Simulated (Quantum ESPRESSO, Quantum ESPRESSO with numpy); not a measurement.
## AlP: gap against V/V0, fitted and tested on a withheld row

The database entry behind the starting cell differs from later determinations by our own check (0.1 to 0.3 % short, probably kX units), so it need not match the best structure at ambient conditions.

System: AlP, 1 Al and 1 P in the cell, space group F-43m. Cell as run: a = 3.894, b = 3.894, c = 3.894 Å, angles 60.0, 60.0, 60.0°, 2 atoms. From the study “AlP: band edges against volume”.

Method: DFT PBE, scalar-relativistic, plane waves, PseudoDojo norm-conserving pseudopotentials, table sr-pbe-0.4.1-standard (Quantum ESPRESSO 7.5). Settings shared by all rows: cutoff 44 Ry, 8×8×8 k-mesh. A parabola through the 5 volumes nearest rest with the conduction minimum at X gives dE_g/dlnV = 1.88 eV at V/V0 = 1, and the pressures give a bulk modulus of 83 GPa there, so the gap moves by -23 meV/GPa. Semilocal functionals usually give gaps that are too small, and light masses that are too light along with them. Without spin–orbit coupling the valence top is threefold; the coupling would split off one band and change the heavy-hole masses.

Symmetry fixes shape and sites; hole masses are thermal values and scatter by a few per cent.

The table, with one value held back:

```tsv
V/V0	gap (eV)
0.88	1.3537
0.91	1.4309
0.94	1.5015
0.96	?
0.98	1.5863
1	1.6251
1.02	1.6616
1.04	1.6961
1.06	1.7287
```

Q: What gap should the row at V/V0 = 0.96 hold? Fit a suitable law to the other rows.

**Law.** While the same band edges bound the gap, it moves smoothly with the deformation; a parabola in u = ln(V/0.98) holds the slope and its change. In symbols, E_g = c0 + c1 u + c2 u², with gap in eV.

**Fit.** Least squares on 8 rows gives c0 = 1.58631, c1 = 1.95956 and c2 = -1.86653.

```tsv
V/V0	u	computed	fit	computed − fit
0.88	-0.10763	1.3537	1.35378	-0.00008
0.91	-0.074108	1.4309	1.43084	0.00006
0.94	-0.041673	1.5015	1.50141	0.00009
0.98	0	1.5863	1.58631	-0.00001
1	0.020203	1.6251	1.62514	-0.00004
1.02	0.040005	1.6616	1.66172	-0.00012
1.04	0.059423	1.6961	1.69616	-0.00006
1.06	0.078472	1.7287	1.72859	0.00011
```

The slope at u = 0 is 1.96 eV per unit of ln V, the volume deformation potential of the gap.

**Prediction.** At V/V0 = 0.96, u = -0.020619, so the law predicts 1.54511 eV. The computed value is 1.5451 eV, within one unit of its last digit of the prediction. The row lies between fitted rows, so this is an interpolation. The miss is of the size of the rounding of the printed values.

Wall times in the study that this comes from, which may hold more runs than are used here (Quantum ESPRESSO's pw.x, PBE, AlP, 2 atoms, cutoff 44 Ry), all on 4 MPI ranks of Intel Xeon at 2.50GHz (Skylake/Cascade Lake), shared host:

| run | k-mesh | dense mesh | runs | wall time |
| --- | --- | --- | --- | --- |
| SCF | 6×6×6 | – | 1 | 3.6 s |
| cell relaxation | 8×8×8 | – | 1 | 21 s |
| SCF | 8×8×8 | – | 10 | 4.9 to 6.5 s each |
| states at fixed density | 16×16×16 | 16×16×16 | 7 | 14 to 17 s each |
| bands at fixed density | – | – | 18 | 5.9 to 14 s each |
| states at fixed density | 14×14×14 | 14×14×14 | 2 | 12 to 13 s each |

Each time is that of one step. Some steps read the files of earlier runs, which need not all be listed here.

[Launcher and loader lines and one remark on files are left out of these logs.]

[Logs are printed without paths, hosts, clocks, repeated set-up lines and the standing remarks that a program may print on its own settings, such as how far it seeks lower states.]

[Hosts, paths, dates, database ids (printed as entryN), source tags and the programs' standing remarks are cut or masked in the printed files.]
